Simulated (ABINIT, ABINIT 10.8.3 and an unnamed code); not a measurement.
## ZnSiAs2 (I-42d): one GW calculation in two programs

Wanted: a cross-check of GW on ZnSiAs2 (I-42d) between programs and kinds of potentials.

Program: ABINIT 10.8.3 and the unnamed code. Level of theory: LDA and many-body steps on it, plane waves. Results are calculated unless marked as measured.

## (1) Starting point

The structure is tetragonal, space group I-42d (No. 122). Conventional cell: a = 5.607 Å, b = 5.607 Å, c = 10.939 Å, α = 90.00°, β = 90.00°, γ = 90.00°. Zn has 4 As at 2.45 Å nearest. Nearest to Si lie 4 As at 2.37 Å. Nearest to As lie 2 Si at 2.37 Å and 2 Zn at 2.45 Å. Farther neighbours are not listed.

The cell and positions are those that the Materials Project relaxed with its own functionals (PBE, PBE+U or r2SCAN), kept fixed.

## (2) Empty states on the mesh, 2×2×2 mesh, 383 bands

This step: ABINIT 10.8.3; DFT, LDA, plane waves, norm-conserving pseudopotentials.

The sums over transitions need many empty states on a uniform mesh; this step solves for them.

Input file run.abi:

```
acell 3*1.0 Angstrom
rprim 
  -2.803481440100 2.803481440100 5.469340040600
  2.803481440100 -2.803481440100 5.469340040600
  2.803481440100 2.803481440100 -5.469340040600
ntypat 3
znucl 30 14 33
natom 8
typat 1 1 2 2 3 3 3 3
xred 
  0.000000000000 0.000000000000 0.000000000000
  0.750000000000 0.250000000000 0.500000000000
  0.500000000000 0.500000000000 0.000000000000
  0.250000000000 0.750000000000 0.500000000000
  0.875000000000 0.862208280000 0.487208280000
  0.137791720000 0.625000000000 0.012791720000
  0.612208280000 0.125000000000 0.987208280000
  0.375000000000 0.387791720000 0.512791720000
pp_dirpath "pseudos"
pseudos "Zn.upf, Si.upf, As.upf"
ecut 44
ngkpt 2 2 2
nshiftk 1
shiftk 0 0 0
kptopt 1
chksymbreak 0
iscf -2
irdden 1
istwfk *1
nband 383
nbdbuf 34
tolwfr 1e-09
nstep 60
prtvol 0
indata_prefix "in"
outdata_prefix "out"
tmpdata_prefix "tmp"
```

The run is started by

```sh
$ OMP_NUM_THREADS=4 mpirun -n 4 abinit run.abi > log
```

Numbers of over 12 decimals in the logs are rounded to 6 here.

Output:

```text
.Version 10.8.3 of ABINIT. v10.8.2 released Aug 2026.

 Symmetries : space group I-4 2 d (#122); Bravais tI (body-center tetrag.)
[... echo of the input left out ...]
== DATASET  1 ==================================================================
-   mpi_nproc: 4, omp_nthreads: 4 (-1 if OMP is not activated)

--- !DatasetInfo
iteration_state: {dtset: 1, }
dimensions: {natom: 8, nkpt: 4, mband: 383, nsppol: 1, nspinor: 1, nspden: 1, mpw: 16202, }
cutoff_energies: {ecut:  44.0, pawecutdg:  -1.0, }
[...]
2.91331    2.91617    2.91837    2.91837    2.93236    2.94939    2.95978    2.97608
   2.97608    2.97853    2.99422    2.99424    2.99517    3.00232    3.00959    3.02545
   3.03234    3.03309    3.04021    3.04179    3.04549    3.04887    3.05250
 prteigrs : prtvol=0 or 1, do not print more k-points.

== END DATASET(S) ==============================================================
================================================================================

 -outvars: echo values of variables after computation  --------
            nband         383
             nkpt           4
          spgroup         122
 [... the other variables as echoed above ...]

 Calculation completed.
```

Hardware: 4 MPI ranks of Arm Neoverse V1, shared host.

Numbers from this step:

- gap: 0.9334 eV
- k of the valence top: 0, 0, 0
- k of the conduction bottom: 0, 0, 0
- least direct gap: 0.9334 eV
- k points computed: 4
- lowest point of the top converged band, above the valence top: 71.1553 eV

On this mesh the gap is 0.933 eV.

The density comes from a self-consistent run that is not shown.

## (3) Screening, 2×2×2 mesh, 183 bands, screening to 114.3 eV

The RPA dielectric matrix is built and inverted for each q.

This step: RPA screening on LDA, plane waves, norm-conserving pseudopotentials.

Edit run.abi of step 2 so:

```diff
@@ -26,10 +26,11 @@
 chksymbreak 0
-iscf -2
-irdden 1
 istwfk *1
-nband 383
-nbdbuf 34
-tolwfr 1e-09
-nstep 60
-prtvol 0
+occopt 1
+irdwfk 1
+optdriver 3
+nband 183
+ecuteps 4.2
+inclvkb 2
+awtr 1
+symchi 1
 indata_prefix "in"
@@ -37 +38,2 @@
 tmpdata_prefix "tmp"
+gwmem 10
```

The run is started by

```sh
$ OMP_NUM_THREADS=1 mpirun -n 16 abinit run.abi > log
```

Output:

```text
.Version 10.8.3 of ABINIT. v10.8.2 released Aug 2026.

 Symmetries : space group I-4 2 d (#122); Bravais tI (body-center tetrag.)
[... echo of the input left out ...]
== DATASET  1 ==================================================================
-   mpi_nproc: 16, omp_nthreads: 1 (-1 if OMP is not activated)

--- !DatasetInfo
iteration_state: {dtset: 1, }
dimensions: {natom: 8, nkpt: 4, mband: 183, nsppol: 1, nspinor: 1, nspden: 1, mpw: 16202, }
cutoff_energies: {ecut:  44.0, pawecutdg:  -1.0, }
electrons: {nelect:   1.40000000E+02, charge:   0.00000000E+00, occopt:   1.00000000E+00, tsmear:   1.00000000E-02, }

 SCREENING: Calculation of the susceptibility and dielectric matrices

 Based on a program developped by R.W. Godby, V. Olevano, G. Onida, and L. Reining.
 Incorporated in ABINIT by V. Olevano, G.-M. Rignanese, and M. Torrent.
.Using double precision arithmetic ; gwpc =  8

[... cell and pseudopotentials left out ...]
--------------------------------------------------------------------------------

 ==== K-mesh for the wavefunctions ====
 Number of points in the irreducible wedge :     4
[... list of points left out ...]
 Together with  8 symmetry operations and time-reversal symmetry
 yields     8 points in the full Brillouin Zone.

 ==== Q-mesh for the screening function ====
 Number of points in the irreducible wedge :     4
[... list of points left out ...]
 Together with  8 symmetry operations and time-reversal symmetry
 yields     8 points in the full Brillouin Zone.

 setmesh: FFT mesh size selected  =   120x  120x  120
          total number of points  =      1728000

 vcoul_init : cutoff-mode = AUXILIARY_FUNCTION
 q-points for optical limit:   1
     1)      0.000010    0.000020    0.000030

- screening: taking advantage of time-reversal symmetry
- Maximum band index for partially occupied states nbvw = 70
- Remaining bands to be divided among processors   nbcw = 113
- Number of bands treated by each node ~7

 Number of electrons calculated from density =  140.0000; Expected =  140.0000
 average of density, n =  0.120654
 r_s =    1.2554
 omega_plasma =   33.5063 [eV]

 calculating chi0 at frequencies [eV] :
  1    0.000000E+00    0.000000E+00
  2    0.000000E+00    3.350628E+01

--------------------------------------------------------------------------------
  q-point number  1        q = ( 0.000000, 0.000000, 0.000000) [r.l.u.]
--------------------------------------------------------------------------------
[... chi0 elements left out ...]
 For q-point:  0.000010 0.000020 0.000030
  dielectric constant =  42.4985
  dielectric constant without local fields =  45.8656

  Average fulfillment of the sum rule on Im[epsilon] for q-point    1 :     24.06  [%]
[... wings left out ...]
  q-point number  2        q = ( 0.500000, 0.000000, 0.000000) [r.l.u.]
--------------------------------------------------------------------------------
[... chi0 elements left out ...]
  Average fulfillment of the sum rule on Im[epsilon] for q-point    2 :     25.83  [%]

 [... 2 further q-points ...]
```

Numbers from this step:

```
ε∞ with local fields, on this mesh, along the program's q direction : 42.50
the same without local fields                                       : 45.87
plasma frequency                                                    : 33.51 eV
plane waves in the screening matrix                                 : 461
```

Local fields lower ε∞ by 7 %. On a Γ-centred mesh this coarse the value itself is usually too large, while a short band sum pulls it down.

## (4) ABINIT, norm-conserving, Godby-Needs plasmon pole

The self-energy is evaluated for the states that the input lists, and the levels follow from it, in one-shot runs by the linearised quasiparticle equation.

This step: G0W0 on LDA, plane waves, norm-conserving pseudopotentials.

Edit run.abi of step 3 so:

```diff
@@ -29,8 +29,15 @@
 irdwfk 1
-optdriver 3
+optdriver 4
 nband 183
+gwcalctyp 0
+ecutsigx 44
+symsigma 1
+nkptgw 1
+kptgw 
+  0.0000000000 0.0000000000 0.0000000000
+bdgw 
+  68 72
 ecuteps 4.2
-inclvkb 2
-awtr 1
-symchi 1
+irdscr 1
+ppmodel 1
 indata_prefix "in"
@@ -38,2 +45,2 @@
 tmpdata_prefix "tmp"
-gwmem 10
+gwmem 00
```

Output:

```text
.Version 10.8.3 of ABINIT. v10.8.2 released Aug 2026.

 Symmetries : space group I-4 2 d (#122); Bravais tI (body-center tetrag.)
[... echo of the input left out ...]
== DATASET  1 ==================================================================
-   mpi_nproc: 16, omp_nthreads: 1 (-1 if OMP is not activated)

--- !DatasetInfo
iteration_state: {dtset: 1, }
dimensions: {natom: 8, nkpt: 4, mband: 183, nsppol: 1, nspinor: 1, nspden: 1, mpw: 16202, }
cutoff_energies: {ecut:  44.0, pawecutdg:  -1.0, }
electrons: {nelect:   1.40000000E+02, charge:   0.00000000E+00, occopt:   1.00000000E+00, tsmear:   1.00000000E-02, }

 SIGMA: Calculation of the GW corrections

 Based on a program developped by R.W. Godby, V. Olevano, G. Onida, and L. Reining.
 Incorporated in ABINIT by V. Olevano, G.-M. Rignanese, and M. Torrent.
.Using double precision arithmetic ; gwpc =  8

[... cell and pseudopotentials left out ...]
--------------------------------------------------------------------------------

 ==== K-mesh for the wavefunctions ====
 Number of points in the irreducible wedge :     4
[... list of points left out ...]
 Together with  8 symmetry operations and time-reversal symmetry
 yields     8 points in the full Brillouin Zone.

 ==== Q-mesh for screening function ====
 Number of points in the irreducible wedge :     4
[... list of points left out ...]
 Together with  8 symmetry operations and time-reversal symmetry
 yields     8 points in the full Brillouin Zone.

 vcoul_init : cutoff-mode = AUXILIARY_FUNCTION
 q-points for optical limit:   1
     1)      0.000010    0.000020    0.000030
 setmesh: FFT mesh size selected  =   180x  180x  180
          total number of points  =      5832000

 Number of electrons calculated from density =  140.0000; Expected =  140.0000
 average of density, n =  0.120654
 r_s =    1.2554
 omega_plasma =   33.5063 [eV]

 === KS Band Gaps ===
  >>>> For spin  1
   Minimum direct gap =   0.9333 [eV], located at k-point      :   0.0000  0.0000  0.0000
   Fundamental gap    =   0.9333 [eV], Top of valence bands at :   0.0000  0.0000  0.0000
                                       Bottom of conduction at :   0.0000  0.0000  0.0000
 SIGMA fundamental parameters:
 PLASMON POLE MODEL  1
 number of plane-waves for SigmaX                16159
 number of plane-waves for SigmaC and W            461
 number of plane-waves for wavefunctions         16159
 number of bands                                   183
 number of independent spin polarizations            1
 number of spinorial components                      1
 number of k-points in IBZ                           4
 number of q-points in IBZ                           4
 number of symmetry operations                       8
 number of k-points in BZ                            8
 number of q-points in BZ                            8
 number of frequencies for dSigma/dE                 9
 frequency step for dSigma/dE [eV]                0.25
 number of omega for Sigma on real axis              0
 max omega for Sigma on real axis  [eV]           0.00
 zcut for avoiding poles [eV]                     0.10

 EPSILON^-1 parameters (SCR file):
 dimension of the eps^-1 matrix on file            461
 dimension of the eps^-1 matrix used               461
 number of plane-waves for wavefunctions         16159
 number of bands                                   183
 number of q-points in IBZ                           4
 number of frequencies                               2
 number of real frequencies                          1
 number of imag frequencies                          1

 matrix elements of self-energy operator (all in [eV])

 Perturbative Calculation

--- !SelfEnergy_ee
iteration_state: {dtset: 1, }
kpoint     : [   0.000,    0.000,    0.000, ]
spin       : 1
KS_gap     :    0.933
QP_gap     :    1.623
Delta_QP_KS:    0.689
data: !SigmaeeData |
     Band     E0 <VxcDFT>   SigX SigC(E0)      Z dSigC/dE  Sig(E)    E-E0       E
       68   4.998 -14.656 -15.466   1.575   0.801  -0.248 -14.043   0.612   5.610
       69   4.998 -14.656 -15.466   1.575   0.801  -0.248 -14.043   0.612   5.610
       70   5.130 -14.679 -15.537   1.607   0.801  -0.249 -14.080   0.599   5.730
       71   6.064 -14.129  -9.281  -3.243   0.803  -0.246 -12.841   1.289   7.352
       72   6.202 -10.237  -6.163  -3.261   0.812  -0.231  -9.577   0.660   6.862

== END DATASET(S) ==============================================================
================================================================================

 -outvars: echo values of variables after computation  --------
           etotal      0.0000000000E+00
            nband         183
             nkpt           4
          spgroup         122
 [... the other variables as echoed above ...]

 Calculation completed.
```

This step gave:

```
G0W0 gap on the points computed              : 1.132 eV
starting gap on the mesh                     : 0.9334 eV
k of the valence top                         : 0, 0, 0
k of the conduction bottom                   : 0, 0, 0
Z at the valence top                         : 0.801
Z at the conduction bottom                   : 0.812
least direct G0W0 gap on the computed points : 1.132 eV
```

The gap on the mesh goes from 0.93 eV to 1.13 eV, a correction of +0.20 eV.

## (5) the unnamed code, norm-conserving, Godby-Needs plasmon pole

This step: unnamed code; G0W0 on LDA, plane waves, norm-conserving pseudopotentials.

G0W0 replaces the xc potential by the self-energy, built once from these orbitals. Only a window of levels is corrected, while the sums run over the empty bands that the input names.

Input file input.yaml:

```yaml
crystal:
  lattice:
    - [-2.8034814401, 2.8034814401, 5.4693400406]
    - [2.8034814401, -2.8034814401, 5.4693400406]
    - [2.8034814401, 2.8034814401, -5.4693400406]
  atoms:
    - { symbol: Zn, position: [0.0, 0.0, 0.0] }
    - { symbol: Zn, position: [0.75, 0.25, 0.5] }
    - { symbol: Si, position: [0.5, 0.5, 0.0] }
    - { symbol: Si, position: [0.25, 0.75, 0.5] }
    - { symbol: As, position: [0.875, 0.86220828, 0.48720828] }
    - { symbol: As, position: [0.13779172, 0.625, 0.01279172] }
    - { symbol: As, position: [0.61220828, 0.125, 0.98720828] }
    - { symbol: As, position: [0.375, 0.38779172, 0.51279172] }
kpoints:
  mp_grid: { grid: [2, 2, 2] }
hamiltonian:
  xc: lda
  pseudopotentials: { kind: nc, accuracy: stringent }
scf:
  occupations: { method: fixed }
gw:
  n_empty_bands: 113
  ecut_chi: 114.29
  qp_bands: [v2, c2]
  qp_kpoints: [[0.0, 0.0, 0.0]]
  screening: { model: godby_needs }
  pair_densities: pseudo
  plasmon_pole_fit_frequency: 33.5063
basis:
  ecutwfc: 1197.3
```

The run is started by

```sh
$ dft run input.yaml --threads 16 --pin off --max-ram 29491MiB --backend cpu --events-out ev --progress --plain --runs-dir out
```

Output:

```text
Warning: basis.ecutwfc = 1197.3 eV is below the records' recommended 1360.569312 eV, and the density's cutoff is lower with it unless basis.ecutrho_ratio is high enough to keep the records' density cutoff: compare with a run at a higher cutoff
Engine: dft, aarch64-unknown-linux-gnu
Pseudopotentials: kind: nc
Pseudopotential: Zn, nc, valence charge 20, recommended cutoff 1142.878222 eV (normal), Zn.nc.paw (PseudoDojo's, or run here from an input of PseudoDojo's; its table is named by hamiltonian.pseudopotentials.accuracy)
Pseudopotential: Si, nc, valence charge 4, recommended cutoff 435.38218 eV (normal), Si.nc.paw (PseudoDojo's, or run here from an input of PseudoDojo's; its table is named by hamiltonian.pseudopotentials.accuracy)
Pseudopotential: As, nc, valence charge 23, recommended cutoff 1360.569312 eV (normal), As.nc.paw (PseudoDojo's, or run here from an input of PseudoDojo's; its table is named by hamiltonian.pseudopotentials.accuracy)
Functional definition: SPW92
  exchange = slater_x
  correlation = pw_c
Crystal: 8 atoms, lattice volume = 171.945 Å³
Basis set: ecut = 1197.3 eV, 16159 PW (Γ)
Bands: 84, of which v1, the nominal top of the filled ones, is band 70 counted from 1 (69 counted from 0)
Symmetry: 8 space group operations
Space group: I-42d (ITA 122), of the structure as read, at distance tolerance 5.6e-5 Å
k-points: 4 of 8
Non-local potential: Zn, projectors of the file, l = 0: 2, l = 1: 2, l = 2: 2
Non-local potential: Si, projectors of the file, l = 0: 2, l = 1: 2, l = 2: 2
Non-local potential: As, projectors of the file, l = 0: 2, l = 1: 2, l = 2: 2
Initial density: superposition of atomic densities (chi_scale 0.1, normalization cell, long waves kept (reshape's long-wave potential 0.04 eV rms))
Initial wavefunctions: pseudopotential atomic-orbital guess
Functional: x = slater, c = lda
SCF iter   1: F=—  HF=-45163.998809 eV  |F-HF|=—  |Δ(HF+E_count)|=         —  Δρ=6.54e-2  dr2=5.97e0  ethr=3.10e-3  ⟨swp⟩=5.0  Hψ=1058  notcnv=0  defer=47
preconditioner: auto → Resta (q_TF=auto, 2.636 Å⁻¹)  ε∞=4.3  [insulator: Δε(μ)=0.991 eV  Ē_g=11.254 eV  n_scr=60 (ndim 8)  ℏωp=20.4 eV  f_vac=0.044  ε∞_Penn≈4.3]
SCF iter   2: F=—  HF=-45162.240043 eV  |F-HF|=—  |Δ(HF+E_count)|=    1.76e0  Δρ=2.42e-2  dr2=9.17e-1  ethr=3.10e-3  ⟨swp⟩=2.8  Hψ=489  notcnv=0  defer=45
SCF iter   3: F=—  HF=-45161.992969 eV  |F-HF|=—  |Δ(HF+E_count)|=   2.47e-1  Δρ=8.95e-3  dr2=1.10e-1  ethr=6.55e-4  ⟨swp⟩=2.2  Hψ=485  notcnv=0  defer=48
SCF iter   4: F=—  HF=-45161.968721 eV  |F-HF|=—  |Δ(HF+E_count)|=   2.42e-2  Δρ=2.03e-3  dr2=6.76e-3  ethr=7.84e-5  ⟨swp⟩=2.2  Hψ=395  notcnv=0  defer=48
SCF iter   5: F=—  HF=-45161.968505 eV  |F-HF|=—  |Δ(HF+E_count)|=   2.16e-4  Δρ=5.68e-4  dr2=5.55e-4  ethr=4.83e-6  ⟨swp⟩=2.2  Hψ=465  notcnv=0  defer=48
SCF iter   6: F=—  HF=-45161.968691 eV  |F-HF|=—  |Δ(HF+E_count)|=   1.86e-4  Δρ=1.24e-4  dr2=2.47e-5  ethr=3.96e-7  ⟨swp⟩=2.0  Hψ=365  notcnv=0  defer=48
SCF iter   7: F=—  HF=-45161.968703 eV  |F-HF|=—  |Δ(HF+E_count)|=   1.25e-5  Δρ=1.62e-5  dr2=2.64e-7  ethr=1.76e-8  ⟨swp⟩=2.0  Hψ=413  notcnv=0  defer=41
SCF iter   8: F=-45161.968703 eV  HF=-45161.968703 eV  |F-HF|=2.83e-9  |Δ(HF+E_count)|=   2.73e-7  Δρ=4.06e-6  dr2=1.52e-8  ethr=7.14e-11  ⟨swp⟩=12.2  Hψ=1613  notcnv=0
SCF 1 converged in 8 iterations: F = -45161.968703 eV  dr2 = 1.52e-8
NSCF: frozen V_eff on 4 k-points
G₀W₀ screening: q 1/4
[... further progress lines ...]
NSCF: frozen V_eff on 1 k-points
NSCF: frozen V_eff on 1 k-points
[...]
SCF converged after 8 iterations
Free energy (F): -45161.968703 eV
Harris-Foulkes:  -45161.968703 eV  (|F-HF|=2.83e-9)
Internal energy: -45161.968703 eV  (E = F + TS)
E sigma→0 (E₀):  -45161.968703 eV
Fermi energy:    9.038180 eV
--- Per-component energies (eV) ---
  E_band       = -6457.114679
  E_kinetic    = 19895.997760
  E_local      = -50069.459022  (includes V_loc(G=0)·N_el)
  E_nonlocal   = -10869.524177
  E_hartree    = 19776.459287
  E_xc         = -4660.842604
  E_vxc        = -4967.062219  (∫ρ·V_xc dr)
  E_ewald      = -19234.599948
  E_smearing   = -0.000000  (= −TS)
  E_closure    = 0.000000  (closes the sum)
  Σ components = -45161.968703   (vs F -45161.968703, Δ=0.00e0)
--- Band table (eV) ---
  k-point 0: bands = [... 66 lower, 6.6211, 8.9009, 8.9009, 9.0382, 9.9579, 10.0874, 10.6572, 11.9575, ... 10 higher]
  k-point 1: bands = [... 66 lower, 7.8908, 7.8908, 8.3906, 8.3906, 10.1340, 10.1340, 11.6571, 11.6571, ... 10 higher]
  k-point 2: bands = [... 66 lower, 6.6841, 7.2307, 7.4994, 8.1537, 11.4016, 11.5230, 11.6234, 12.6275, ... 10 higher]
  k-point 3: bands = [... 66 lower, 7.0908, 7.0908, 7.8325, 7.8325, 10.2577, 10.2577, 10.4443, 10.4443, ... 10 higher]
--- G₀W₀: ω_p = 33.5063 eV, 8 q-points, 113 empty bands' worth ---
  eigenvalues of the whole cell's RPA ε∞ on this k-mesh (on a slab, of 1 + 4πα/V) = 42.6218, 42.6218, 56.2643; static W/v taken at q = 0 is 0.021488
  GN-PPA: 452950/1793093 pairs with Re ω̃² < 0 across q-mesh
  bands read: the sum over 183 bands ends inside a degenerate multiplet in 2 slots, whose members it reads at an even weight; the widest, k=1: bands 183 to 184 (counted from 1) at 1/2 each
    ik  band        ε_KS         Σx   Σc(E_QP)       V_xc       Z   E_QP_lin       E_QP  E_QP is
     0    69      8.9009   -16.3147     1.9155   -14.6376  0.7865     9.1390     9.1393  root
     0    70      9.0382   -16.3821     1.9474   -14.6579  0.7864     9.2612     9.2615  root
     0    71      9.9579    -9.3011    -3.9066   -14.1364  0.7874    10.8926    10.8866  root
     0    72     10.0874    -6.1823    -3.7428   -10.2432  0.7974    10.4063    10.4056  root
```

Wall time 12 s (16 threads); peak memory 2 GiB; 2.5 min of CPU time.

Numbers from this step:

* G0W0 gap on the points computed: 1.144 eV
* starting gap on the mesh: 0.9197 eV
* Z at the valence top: 0.7864
* Z at the conduction bottom: 0.7974
* k of the valence top: 0, 0, 0
* k of the conduction bottom: 0, 0, 0
* gap by the linearised equation: 1.145 eV

Against G0W0 in ABINIT (2×2×2 mesh, 183 bands, screening to 114.3 eV, Godby-Needs plasmon pole), the gap moves by +0.012 eV.

[end of part 1 of 2]

[Paths, hosts, dates, memory and timing lines, banners, echoed tables and standing remarks are left out of the program output.]

[Logs are printed without paths, hosts, clocks, repeated set-up lines and the standing remarks that a program may print on its own settings, such as how far it seeks lower states.]

[Runs of the session that timed out or met a known fault of the program may be left out.]

[Hosts, paths, dates, database ids (printed as entryN), source tags and the programs' standing remarks are cut or masked in the printed files.]

[G0W0 gaps are taken among the corrected bands and points alone; a level outside them can change the order at an edge.]

[Where the unnamed code stands beside ABINIT at settings called matched, ABINIT's density can come from a denser mesh and the files from another edition; pairs whose starting gaps differed by over 0.03 eV were left out, so agreement reads better than it is.]
